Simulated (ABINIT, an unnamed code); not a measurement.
## CsH (Pm-3m): elastic constants by linear response

Aim: elastic and dielectric response of CsH (Pm-3m).

Program: ABINIT 10.8.3. Level of theory: DFT LDA, scalar-relativistic, plane waves, PseudoDojo norm-conserving pseudopotentials. Results are calculated unless marked as measured.

This is a report of a sequence of runs, with most program output left out.

### Step 1. Starting point

It takes space group Pm-3m (No. 221, cubic). Conventional cell: a = 3.637 Å, b = 3.637 Å, c = 3.637 Å, α = 90.00°, β = 90.00°, γ = 90.00°. Nearest to Cs lie 8 H at 3.15 Å. H has 8 Cs at 3.15 Å nearest. Farther neighbours are not listed.

### Step 2. Relaxing the cell and atoms

Frequencies change by per cents with a per cent of volume, so the structure is first brought to rest at this level of theory.

The starting cell comes from a relaxation made beforehand in the unnamed code (LDA, PseudoDojo NC).

relax.abi reads:

```
# relaxation
ionmov 2
optcell 2
dilatmx 1.08
ntime 40
tolmxf 1.0d-05
tolvrs 1.0d-14
prtwf 0
prtden 0
chksymtnons 0

# basis, mesh and filling
ecut 31.0
ecutsm 0.5
ngkpt 6 6 6
nshiftk 1
shiftk 0.0 0.0 0.0
istwfk *1
occopt 1
nband 5
nstep 100
diemac 9.0
prtebands 0
prtgsr 0
useylm 1

# cell and atoms
acell 6.873381144 6.873381144 6.873381144
rprim 
    1.0 0.0 0.0
    0.0 1.0 0.0
    0.0 0.0 1.0
ntypat 2
znucl 55 1
natom 2
typat 1 2
xred 
    0.0 0.0 0.0
    0.5 0.5 0.5
pp_dirpath "./pseudo"
pseudos "Cs.upf, H.upf"
```

Started as:

```
> OMP_NUM_THREADS=1 mpirun -n 2 abinit relax.abi > relax.log
```

Little changed from the start: no atom moved by 0.005 Å and no cell edge by 0.1 %.

This step gave:

| Item | Value |
| --- | --- |
| volume per atom | 24.05 Å³ |
| pressure | -3.33e-5 GPa |

### Step 3. Self-consistent run for the response

The response is built on these wavefunctions, so the potential is converged far more tightly than an energy would need. The mesh is shifted off Γ, since shifted meshes converge sums over the zone faster. ecutsm smooths the kinetic energy at the cutoff, which the strain response needs since the basis changes with the cell.

gs.abi reads:

```
# ground state
tolvrs 1.0d-16
prtden 1
prtwf 1

# basis, mesh and filling
ecut 31.0
ecutsm 0.5
ngkpt 6 6 6
nshiftk 1
shiftk 0.5 0.5 0.5
istwfk *1
occopt 1
nband 5
nstep 100
diemac 9.0
prtebands 0
prtgsr 0
useylm 1

# cell and atoms
acell 6.872230803 6.872230803 6.872230803
rprim 
    1.0 0.0 0.0
    0.0 1.0 0.0
    0.0 0.0 1.0
ntypat 2
znucl 55 1
natom 2
typat 1 2
xred 
    0.0 0.0 0.0
    0.5 0.5 0.5
pp_dirpath "./pseudo"
pseudos "Cs.upf, H.upf"
```

Started as:

```
> OMP_NUM_THREADS=1 mpirun -n 2 abinit gs.abi > gs.log
```

Read from the output:

- pressure: 6.77e-4 GPa

The cell stands at 6.8e-4 GPa, close enough for phonons.

### Step 4. The gap at rest

Empty bands on the ground state's density check that the gap assumed so far is there in this cell.

gap.abi reads:

```
# empty bands on the ground state's density
iscf -2
getden_filepath "gso_DEN"
tolwfr 1.0d-12
nbdbuf 2
prtwf 0

# basis, mesh and filling
ecut 31.0
ecutsm 0.5
ngkpt 6 6 6
nshiftk 1
shiftk 0.0 0.0 0.0
istwfk *1
occopt 1
nband 9
nstep 100
diemac 9.0
prtebands 0
prtgsr 0
useylm 1

# cell and atoms
acell 6.872230803 6.872230803 6.872230803
rprim 
    1.0 0.0 0.0
    0.0 1.0 0.0
    0.0 0.0 1.0
ntypat 2
znucl 55 1
natom 2
typat 1 2
xred 
    0.0 0.0 0.0
    0.5 0.5 0.5
pp_dirpath "./pseudo"
pseudos "Cs.upf, H.upf"
```

Started as:

```
> OMP_NUM_THREADS=1 mpirun -n 2 abinit gap.abi > gap.log
```

Numbers from this step:

| Quantity | Value |
| --- | --- |
| gap on the k-mesh | 2.420 eV |

In this cell the gap on the mesh is 2.4 eV, direct, so fixed occupations hold.

### Step 5. Linear response at Γ

The derivative of the wavefunctions by k comes first, since the response to a field is built on it; then the field and the displacements that symmetry doesn't supply are solved at q = 0. Strain perturbations add the elastic tensor; with an inversion centre the piezoelectric one vanishes.

It reads the wavefunctions written in step 3.

dfpt_gamma.abi reads:

```
ndtset 2

# common to the responses
getwfk_filepath "gso_WFK"
kptopt 2
nqpt 1
qpt 0.0 0.0 0.0
asr 0
chneut 0

# d/dk
rfelfd1 2
rfdir1 1 1 1
iscf1 -3
tolwfr1 1.0d-20

# displacements, field, strain
rfphon2 1
rfatpol2 1 2
rfdir2 1 1 1
rfelfd2 3
getddk2 1
rfstrs2 3
tolvrs2 1.0d-10
prtwf2 0

# basis, mesh and filling
ecut 31.0
ecutsm 0.5
ngkpt 6 6 6
nshiftk 1
shiftk 0.5 0.5 0.5
istwfk *1
occopt 1
nband 5
nstep 100
diemac 9.0
prtebands 0
prtgsr 0
useylm 1

# cell and atoms
acell 6.872230803 6.872230803 6.872230803
rprim 
    1.0 0.0 0.0
    0.0 1.0 0.0
    0.0 0.0 1.0
ntypat 2
znucl 55 1
natom 2
typat 1 2
xred 
    0.0 0.0 0.0
    0.5 0.5 0.5
pp_dirpath "./pseudo"
pseudos "Cs.upf, H.upf"
```

Started as:

```
> OMP_NUM_THREADS=1 mpirun -n 2 abinit dfpt_gamma.abi > dfpt_gamma.log
```

Numbers from this step:

| Quantity | Value |
| --- | --- |
| miss of the charge sum rule | 4.13e-5 e |
| largest acoustic frequency at the zone centre before the sum rule | 0.07 cm⁻¹ |
| highest optical zone-centre mode (no LO-TO term) | 417.4 cm⁻¹ |
| lowest optical zone-centre mode | 417.4 cm⁻¹ |
| mean high-frequency dielectric constant | 4.201 |
| largest Born charge in size (third of the trace) | 1.162 e |

Born charge (rows field, columns displacement), before the sum rule (e), principal values of the symmetric part by kind of site:

```tsv
atom	atoms with these values	low	middle	high	mean
Cs1	1	1.16	1.16	1.16	1.16
H2	1	-1.16	-1.16	-1.16	-1.16
```

In full for H2:

```
-1.16  0.00  0.00
 0.00 -1.16  0.00
 0.00  0.00 -1.16
```

High-frequency dielectric tensor:

```
4.20 0.00 0.00
0.00 4.20 0.00
0.00 0.00 4.20
```

The acoustic modes at Γ come out as far as 0.1 cm⁻¹ from zero, where they should vanish, a small numerical error; the Born charges miss their sum rule by 4.1e-5 e, which is good.

### Step 6. Modes with the sum rule

anaddb reads the merged derivatives, imposes the acoustic sum rule and charge neutrality, and adds the LO-TO term along chosen directions. Relaxed-ion constants follow from the clamped ones, the internal strain and the force constants.

anaddb.abi reads:

```
ddb_filepath "gamma_DDB"
output_file "anaddb.abo"
outdata_prefix "anaddb"
asr 1
chneut 1
enunit 2
eivec 1
nph1l 1
qph1l 0.0 0.0 0.0 1.0
dieflag 3
nph2l 3
qph2l 
    1.0 0.0 0.0 0.0
    0.0 0.0 1.0 0.0
    1.0 1.0 1.0 0.0
elaflag 3
instrflag 1
```

mrgddb.in reads:

```
gamma_DDB
merged
2
dfpt_gammao_DS2_DDB
gso_DDB
```

Started as:

```
> mrgddb < mrgddb.in > mrgddb.log
> OMP_NUM_THREADS=1 anaddb anaddb.abi > anaddb.log
```

This step gave:

| Property | Result |
| --- | --- |
| miss of the charge sum rule | 4.10e-5 e |
| mean static dielectric constant | 12.12 |
| highest mode moved by the LO-TO term | 709.0 cm⁻¹ |

No LO-TO term; unit eigenvectors of the mass-weighted matrix, from anaddb's displacements. Modes at Γ, with each element's share of the kinetic energy:

```tsv
mode	frequency (cm⁻¹)	symmetry	Cs %	H %
1	0.0	acoustic	99	1
2	0.0	acoustic	99	1
3	0.0	acoustic	99	1
4	417.4	T1u	1	99
5	417.4	T1u	1	99
6	417.4	T1u	1	99
```

Displacements in mode 6 (417.4 cm⁻¹), the largest set to 1:
```
Cs1  0.01  0.00  0.00
H2  -1.00  0.00  0.00
```

Trace of the oscillator strength, degenerate modes summed. Infrared lines, with heights relative to the strongest:

```tsv
position (cm⁻¹)	lines merged	IR intensity, relative
417	3	100
```

Static dielectric tensor (ions relaxed, fixed cell):

```
12.12  0.00  0.00
 0.00 12.12  0.00
 0.00  0.00 12.12
```

C, clamped ions (GPa):

```
51.90  2.38  2.38  0.00  0.00  0.00
 2.38 51.90  2.38  0.00  0.00  0.00
 2.38  2.38 51.90  0.00  0.00  0.00
 0.00  0.00  0.00 10.33  0.00  0.00
 0.00  0.00  0.00  0.00 10.33  0.00
 0.00  0.00  0.00  0.00  0.00 10.33
```

C, relaxed ions (GPa):

```
51.90  2.38  2.38  0.00  0.00  0.00
 2.38 51.90  2.38  0.00  0.00  0.00
 2.38  2.38 51.90  0.00  0.00  0.00
 0.00  0.00  0.00 10.33  0.00  0.00
 0.00  0.00  0.00  0.00 10.33  0.00
 0.00  0.00  0.00  0.00  0.00 10.33
```

The rule moves no optical mode by more than 0.1 cm⁻¹.

### Step 7. Sum rules set otherwise (asr 0)

Without the rule the raw error of the acoustic modes shows.

anaddb.abi, as its differences from that of step 6:

```diff
@@ -3,4 +3,4 @@
 outdata_prefix "anaddb"
-asr 1
-chneut 1
+asr 0
+chneut 0
 enunit 2
```

mrgddb.in is that of step 6.

Zone-centre frequencies as printed; negative means imaginary. Modes:

```tsv
mode	frequency (cm⁻¹)
1	0.07
2	0.07
3	0.07
4	417.4
5	417.4
6	417.4
```

### Step 8. Finite strains in the unnamed code

Finite strains of the cell give the same constants by another road.

This step: DFT LDA, scalar-relativistic, plane waves, PseudoDojo norm-conserving pseudopotentials (unnamed code).

input.yaml reads:

```yaml
crystal:
  lattice:
    - [3.6366279289, 0.0, 0.0]
    - [0.0, 3.6366279289, 0.0]
    - [0.0, 0.0, 3.6366279289]
  atoms:
    - { symbol: Cs, position: [0.0, 0.0, 0.0] }
    - { symbol: H, position: [0.5, 0.5, 0.5] }
kpoints:
  mp_grid: { grid: [6, 6, 6] }
hamiltonian:
  xc: lda
  pseudopotentials: { kind: nc, accuracy: standard }
scf:
  occupations: { method: fixed }
output:
  forces: true
  stress: true
  eigenvalues: true
basis:
  ecutwfc: 843.553
elastic:
  mode: relaxed_ion
```

Started as:

```
> dft run input.yaml --threads 2 --pin off --max-ram 4096MiB --backend cpu --events-out ev --progress --plain --runs-dir out
```

Elapsed: 18 s, on 2 threads; peak memory 0.32 GiB.

Numbers from this step:

```
pressure : 0.003146 GPa
```

The Voigt bulk modulus by finite strains is 18.86 GPa.

### Step 9. The two compared

The two runs side by side. Further quantities:

```tsv
quantity	ABINIT	unnamed code
C11 (GPa)	51.9	51.93
C12 (GPa)	2.38	2.33
C13 (GPa)	2.38	2.33
C22 (GPa)	51.9	51.93
C23 (GPa)	2.38	2.33
C33 (GPa)	51.9	51.93
C44 (GPa)	10.33	10.29
C55 (GPa)	10.33	10.29
C66 (GPa)	10.33	10.29
```

### Step 10. Outcome

| Item | Value |
| --- | --- |
| space group after relaxation | Pm-3m |
| volume per atom | 24.0 Å³ |
| highest optical zone-centre mode (no LO-TO term) | 417.4 cm⁻¹ |
| highest mode moved by the LO-TO term | 709.0 cm⁻¹ |
| mean high-frequency dielectric constant | 4.20 |
| largest Born charge in size (third of the trace) | 1.16 e |
| mean static dielectric constant | 12.1 |
| C11, C33, C44, C12 (relaxed ions) | 51.9, 51.9, 10.33, 2.38 GPa |
| imaginary optical modes at the zone centre (no q mesh in this session) | none |

In words: CsH (Pm-3m) has a bulk modulus of 18.89 GPa (Voigt mean, relaxed ions). With an inversion centre the piezoelectric tensor vanishes by symmetry. At the LDA level the optical modes of CsH (Pm-3m) at the zone centre (no LO-TO term) lie at 417 cm⁻¹. Along the directions run, the highest mode that the macroscopic field moves lies at 709 cm⁻¹. Lattice motion raises the mean dielectric constant from 4.201 to 12.12. Clamped and relaxed constants agree within 0.5 GPa. Strain response and finite strains agree within 0.1 % of the largest constant. The Lyddane-Sachs-Teller relation holds: (ωLO/ωTO)² is 2.89 and ε₀/ε∞ is 2.89. These are harmonic frequencies at zero temperature: anharmonic shifts and linewidths and thermal expansion are left out. Spin-orbit coupling is left out, which can matter for the heavy elements here. The unnamed code warns that the cutoff lies 16 % under the one recommended for these files. The structure comes from a database by way of an earlier relaxation and need not be the phase that is stable at ambient conditions.

[Host names and launcher messages were left out of these logs when they were recorded.]

[Logs are printed without paths, hosts, clocks, repeated set-up lines and the standing remarks that a program may print on its own settings, such as how far it seeks lower states.]

[Hosts, paths, dates, database ids (printed as entryN), source tags and the programs' standing remarks are cut or masked in the printed files.]
